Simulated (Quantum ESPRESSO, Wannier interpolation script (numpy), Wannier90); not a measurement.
# Ir: Hall response under strain, part 2 of 2

Aim: follow the Hall conductivities of Ir as the cell is strained.

Quantum ESPRESSO and Wannier90; PBE, plane waves, spinors with spin–orbit coupling; Wannier interpolation.

So far, spin Hall conductivity: step 6 (sums over the zone) 287.

The database entry behind the starting cell differs from later determinations by our own check (0.1 to 0.3 % short, probably kX units), so it need not match the best structure at ambient conditions.

**9. Interpolation on dense meshes**

Level of this step: Wannier interpolation of PBE plane-wave DFT on spinors with spin-orbit coupling, PseudoDojo norm-conserving fully relativistic potentials; rigid bands, intrinsic parts (Wannier interpolation script (numpy)).

The same sums are made on Wannier90's model.

Input file berry.in:

```
seed = w
model = wannier90
reduce_mesh = true
fermi_energy = 24.29969
temperature = 100
threads = 4
electrons = 9
meshes = 42 42 42  90 90 90  138 138 138
outer_window = 13.51 65.98
frozen_window = 13.51 27.3
l_leaves_out = 2  # p shells of the metals
broadening = 0.1
```

On the command line:

```
python berry.py berry.in
```

What it wrote:

```text
Wannier interpolation of Berry-phase quantities

 bands 38, functions 18, k-points 216 (6 6 6), neighbours 8
 states in the outer window: 32 to 36; frozen: 10 to 12
 subspace: Omega_I = 14.8549 A^2 [...]; least singular value of the projections 9.90e-02; [...]; share on the trial orbitals 0.9903
 total spread 25.5124 A^2
   n      centre (A)                     spread (A^2)
   1    0.0000    0.0000    0.0000     1.9459
   2    0.0000    0.0000    0.0000     1.9459
   3    0.0000    0.0000    0.0000     2.1617
   4    0.0000    0.0000    0.0000     2.1617
   5    0.0000    0.0000    0.0000     2.1618
   6    0.0000    0.0000    0.0000     2.1618
[...]
sums are averaged over 96 operations of the point group (48 with time reversal)
 Fermi level of the model for 9 electrons at 100 K: 24.3354 eV (+36 meV from the typed one)
 model ready after 3 s

 anomalous Hall conductivity at the Fermi level (S/cm)
   mesh            T = 0: yz          zx          xy    |  T: yz          zx          xy       seconds   points summed
   42   42   42          0.0         0.0         0.0  |         0.0         0.0         0.0       8.8     74088
   90   90   90          0.0         0.0         0.0  |         0.0         0.0         0.0       3.2     25920
  138  138  138          0.0         0.0         0.0  |         0.0         0.0         0.0       9.3     78624
 mesh 42 42 42: spin Hall z:xy x:yz y:zx     341.9     341.9     341.9; orbital    3524.5    3524.5    3524.5; Nernst   0.000   0.000   0.000
 mesh 90 90 90: spin Hall z:xy x:yz y:zx     343.9     343.9     343.9; orbital    3519.2    3519.2    3519.2; Nernst   0.000   0.000   0.000
 mesh 138 138 138: spin Hall z:xy x:yz y:zx     353.0     353.0     353.0; orbital    3516.1    3516.1    3516.1; Nernst   0.000   0.000   0.000
 largest part removed by the averaging on the shifted mesh 42 42 42 (noise of model and mesh): ahc 0, shc 8, ohc 13

 at the Fermi level, T = 100 K: states below 9.002, density of states 0.959 /eV a cell
[...]
plasma energies xx yy zz (eV):    9.129    9.129    9.129
[...]
spin Hall conductivity ((hbar/e) S/cm); rows current, columns field
   x         0.0        0.0        0.0
             0.0        0.0      353.0
             0.0     -353.0        0.0
   y         0.0        0.0     -353.0
             0.0        0.0        0.0
           353.0        0.0        0.0
   z         0.0      353.0        0.0
          -353.0        0.0        0.0
             0.0        0.0        0.0
 orbital (atom-centred) Hall conductivity ((hbar/e) S/cm); rows current, columns field
   x         0.0        0.0        0.0
             0.0        0.0     3516.1
             0.0    -3516.1        0.0
   y         0.0        0.0    -3516.1
             0.0        0.0        0.0
          3516.1        0.0        0.0
   z         0.0     3516.1        0.0
         -3516.1        0.0        0.0
             0.0        0.0        0.0
[...]
done after 24 s
```

Wall time 25 s (4 threads of Arm Neoverse V2, shared host); peak memory 0.26 GiB; 92 s of CPU time.

Counting electrons on the dense mesh moves the Fermi energy by +36 meV from the typed one; the mesh and smearing of the self-consistent run and the miss of the model all enter. All sums of the script use the moved value.

The model follows the run's bands within 1.5 eV of the Fermi energy to 12 meV r.m.s. and 83 meV at worst, inside the 50 and 400 meV that were set as limits.

On the meshes from coarse to fine the spin Hall component z:xy at 100 K reads 342, 344 and 353 (hbar/e) S/cm. The last step changes it by about 3 %, so at the Fermi energy the sum has settled for this model.

**10. Self-consistent run, Quantum ESPRESSO**

The cell is changed (volume strain -0.060, counted from the unstrained cell), and the chain is run anew.

The cell differs from the one that the last finished run ended in (a 2.762 → 2.654 Å, b 2.762 → 2.654 Å, c 2.762 → 2.654 Å).

Input file scf.in:

```
&control
  calculation = 'scf', prefix = 'w', outdir = './tmp', pseudo_dir = './pseudo'
/
&system
  ibrav = 0, nat = 1, ntyp = 1
  ecutwfc = 58
  occupations = 'smearing', smearing = 'fd', degauss = 0.003675
  nbnd = 29
  noncolin = .true., lspinorb = .true.
/
&electrons
  conv_thr = 1e-09, mixing_beta = 0.4, mixing_mode = 'plain', electron_maxstep = 100
/
CELL_PARAMETERS angstrom
 0.00000000 1.87649515 1.87649515
 1.87649515 0.00000000 1.87649515
 1.87649515 1.87649515 0.00000000
ATOMIC_SPECIES
 Ir 1.0 Ir.upf
ATOMIC_POSITIONS crystal
 Ir 0.00000000 0.00000000 0.00000000
K_POINTS automatic
 10 10 10 0 0 0
```

On the command line:

```
OMP_NUM_THREADS=1 mpirun -n 4 pw.x -nk 4 -in scf.in > scf.out
```

What it wrote:

```text
[excerpt: banner, timings and solver notes left out]
[banner, memory and clock lines left out]
     bravais-lattice index     =            0
     lattice parameter (alat)  =       5.0149  a.u.
     unit-cell volume          =      89.1803 (a.u.)^3
     number of atoms/cell      =            1
     number of atomic types    =            1
     number of electrons       =        17.00
     number of Kohn-Sham states=           29
[...]
The total energy is F=E-TS. E is the sum of the following terms:
     one-electron contribution =     -27.33970769 Ry
     hartree contribution      =      27.44238093 Ry
     xc contribution           =     -43.97545491 Ry
     ewald contribution        =    -186.83051432 Ry
     convergence has been achieved in   7 iterations
     XML data file, charge density, pseudopotentials, collected wavefunctions
                                        0.00s GPU  (     394 calls)
                                        0.00s GPU  (     394 calls)
[key lines of the parts left out:]
!    total energy              =    -230.70400498 Ry
the Fermi energy is    28.3772 ev
```

It took 5.6 s on 4 MPI ranks.

This step gave:

- Fermi energy: 28.38 eV

The run, held to time reversal, converged; its Fermi energy lies at 28.38 eV on this program's zero.

**11. Wannier90**

Wannier90 is run for this member, with no localisation steps.

Input file w.win:

```
num_wann = 18
num_bands = 38
exclude_bands = 1-8
dis_win_max = 72.79
dis_froz_max = 31.38
dis_num_iter = 100
dis_conv_tol = 1e-7
dis_mix_ratio = 0.8
num_iter = 0
conv_tol = 1e-6
conv_window = 4
num_print_cycles = 50
guiding_centres = true
spinors = true
spn_formatted = true
write_u_matrices = true
begin projections
f=0.000000,0.000000,0.000000:s;p;d
end projections
begin unit_cell_cart
ang
 0.00000000 1.87649515 1.87649515
 1.87649515 0.00000000 1.87649515
 1.87649515 1.87649515 0.00000000
end unit_cell_cart
begin atoms_frac
Ir 0.00000000 0.00000000 0.00000000
end atoms_frac
mp_grid = 6 6 6
begin kpoints
 0.0000000000 0.0000000000 0.0000000000
 0.0000000000 0.0000000000 0.1666666667
 0.0000000000 0.0000000000 0.3333333333
 ... (the rest of the uniform mesh)
end kpoints
```

On the command line:

```
OMP_NUM_THREADS=1 mpirun -n 4 wannier90.x w > wannier90.out
```

What it wrote:

```text
[excerpt: banners, tables of k-points and intermediate centres left out]
                                    SYSTEM
                                    ------
                              Lattice Vectors (Ang)
                    a_1     0.000000   1.876495   1.876495
                    a_2     1.876495   0.000000   1.876495
                    a_3     1.876495   1.876495   0.000000
                   Unit Cell Volume:      13.21516  (Ang^3)
                        Reciprocal-Space Vectors (Ang^-1)
                    b_1    -1.674181   1.674181   1.674181
[...]
 All done: wannier90 exiting
```

Numbers from this step:

```
gauge-invariant spread : 14.49 Å²
diagonal spread        : 0.004190 Å²
off-diagonal spread    : 10.42 Å²
total spread           : 24.91 Å²
```

Interpolated by postw90 (geninterp) along a path through the zone, the model misses the run's bands near the Fermi energy by 9 meV r.m.s. (57 meV at most).

**12. Sums over the zone**

The same sums are made on Wannier90's model.

Input file berry.in:

```
seed = w
model = wannier90
reduce_mesh = true
fermi_energy = 28.37717
temperature = 100
threads = 4
electrons = 9
meshes = 48 48 48  96 96 96  144 144 144
outer_window = 16.17 72.79
frozen_window = 16.17 31.38
l_leaves_out = 2  # p shells of the metals
broadening = 0.1
```

On the command line:

```
python berry.py berry.in
```

What it wrote:

```text
Wannier interpolation of Berry-phase quantities

 bands 38, functions 18, k-points 216 (6 6 6), neighbours 8
 states in the outer window: 32 to 36; frozen: 10 to 12
 subspace: Omega_I = 14.4910 A^2 [...]; least singular value of the projections 7.72e-02; [...]; share on the trial orbitals 0.9880
 total spread 24.9143 A^2
   n      centre (A)                     spread (A^2)
   1    0.0000    0.0000    0.0000     1.9199
   2    0.0000    0.0000    0.0000     1.9199
   3    0.0000    0.0000    0.0000     2.0983
   4    0.0000    0.0000    0.0000     2.0983
   5    0.0000    0.0000    0.0000     2.0985
   6    0.0000    0.0000    0.0000     2.0985
[...]
sums are averaged over 96 operations of the point group (48 with time reversal)
 Fermi level of the model for 9 electrons at 100 K: 28.2717 eV (-105 meV from the typed one)
 model ready after 3 s

 anomalous Hall conductivity at the Fermi level (S/cm)
   mesh            T = 0: yz          zx          xy    |  T: yz          zx          xy       seconds   points summed
   48   48   48          0.0         0.0         0.0  |         0.0         0.0         0.0      13.4    110592
   96   96   96          0.0         0.0         0.0  |         0.0         0.0         0.0       3.9     31320
  144  144  144          0.0         0.0         0.0  |         0.0         0.0         0.0      10.6     89208
 mesh 48 48 48: spin Hall z:xy x:yz y:zx     216.9     216.9     216.9; orbital    3789.3    3789.3    3789.3; Nernst   0.000   0.000   0.000
 mesh 96 96 96: spin Hall z:xy x:yz y:zx     209.6     209.6     209.6; orbital    3799.0    3799.0    3799.0; Nernst   0.000   0.000   0.000
 mesh 144 144 144: spin Hall z:xy x:yz y:zx     219.2     219.2     219.2; orbital    3791.9    3791.9    3791.9; Nernst   0.000   0.000   0.000
 largest part removed by the averaging on the shifted mesh 48 48 48 (noise of model and mesh): ahc 0, shc 12, ohc 21

 at the Fermi level, T = 100 K: states below 9.002, density of states 0.783 /eV a cell
[...]
plasma energies xx yy zz (eV):   10.513   10.513   10.513
[...]
spin Hall conductivity ((hbar/e) S/cm); rows current, columns field
   x         0.0        0.0        0.0
             0.0        0.0      219.2
             0.0     -219.2        0.0
   y         0.0        0.0     -219.2
             0.0        0.0        0.0
           219.2        0.0        0.0
   z         0.0      219.2        0.0
          -219.2        0.0        0.0
             0.0        0.0        0.0
 orbital (atom-centred) Hall conductivity ((hbar/e) S/cm); rows current, columns field
   x         0.0        0.0        0.0
             0.0        0.0     3791.9
             0.0    -3791.9        0.0
   y         0.0        0.0    -3791.9
             0.0        0.0        0.0
          3791.9        0.0        0.0
   z         0.0     3791.9        0.0
         -3791.9        0.0        0.0
             0.0        0.0        0.0
[...]
done after 31 s
```

The job ended after 32 s (4 threads; peak memory 0.26 GiB; 2 min of CPU time).

Counting electrons on the dense mesh moves the Fermi energy by -105 meV from the typed one; the mesh and smearing of the self-consistent run and the miss of the model all enter. All sums of the script use the moved value.

The model follows the run's bands within 1.5 eV of the Fermi energy to 9 meV r.m.s. and 57 meV at worst, inside the 50 and 400 meV that were set as limits.

On the meshes from coarse to fine the spin Hall component z:xy at 100 K reads 217, 210 and 219 (hbar/e) S/cm. The last step changes it by about 4 %.

**13. Trends**

```csv
run,spin Hall conductivity ((hbar/e) S/cm),"miss along the path near the Fermi energy, r.m.s. (eV)"
unstrained,287,0.013
volume strain +0.060,353,0.0117
volume strain -0.060,219,0.009
```

The runs together, line z:xy. Spin Hall conductivity, z:xy against shift of the Fermi energy, zero at the neutral filling; values in (hbar/e) S/cm:

```csv
shift of the Fermi energy (eV),unstrained,volume strain +0.060,volume strain -0.060
-1.50,-513,-465,-615
-1.40,-590,-490,-673
-1.35,-619,-524,-705
-1.25,-678,-595,-726
-1.20,-712,-625,-580
-1.10,-634,-688,-459
-1.00,-463,-636,-398
-0.95,-423,-505,-371
-0.85,-357,-407,-323
-0.75,-299,-334,-275
-0.70,-270,-299,-250
-0.60,-211,-231,-201
-0.55,-181,-195,-174
-0.45,-115,-121,-120
-0.35,-43.4,-37.3,-59.4
-0.30,-5.9,5.5,-26
-0.20,78.5,105,43.7
-0.10,176,221,125
-0.05,227,279,167
0.00,287,353,219
0.05,343,420,264
0.10,413,497,321
0.20,549,642,435
0.30,686,786,568
0.35,759,860,635
0.45,904,1014,771
0.55,1054,1220,915
0.60,1137,1383,987
0.70,1391,1761,1145
0.75,1563,1916,1241
0.85,1882,2028,1506
0.95,1987,2015,1815
1.00,1987,1983,1899
1.10,1949,1873,1941
1.20,1859,1736,1904
1.25,1798,1665,1872
1.35,1666,1538,1812
1.40,1595,1475,1715
1.50,1480,1370,1590
```

The three components z:xy, x:yz and y:zx, in (ħ/e) S/cm:

```csv
run,z:xy,x:yz,y:zx
unstrained,287,287,287
volume strain +0.060,353,353,353
volume strain -0.060,219,219,219
```

**14. Outcome**

| Quantity | Value |
| --- | --- |
| spin Hall conductivity z:xy, unstrained | 287 (hbar/e) S/cm |
| spin Hall conductivity z:xy, volume strain +0.060 | 353 (hbar/e) S/cm |
| spin Hall conductivity z:xy, volume strain -0.060 | 219 (hbar/e) S/cm |

In words: The three components, equal by symmetry, span 219 to 353 (ħ/e) S/cm over the 3 runs whose values stand. Only the intrinsic part is computed; wherever there are carriers, scattering adds side-jump and skew parts of either sign.

[Logs and program files are shortened in this print: banners, set-up blocks, solver, clock and traceback lines can be left out without a mark of their own.]

[Logs are printed without paths, hosts, clocks, repeated set-up lines and the standing remarks that a program may print on its own settings, such as how far it seeks lower states.]

[Hosts, paths, dates, database ids (printed as entryN), source tags and the programs' standing remarks are cut or masked in the printed files.]

[Where a cell is said to come from a database of computed structures, the database is the Materials Project.]

[Lattice constants of own cells that a recipe calls measured were typed without a cited source.]

[This study's Quantum ESPRESSO runs used version 7.5.]
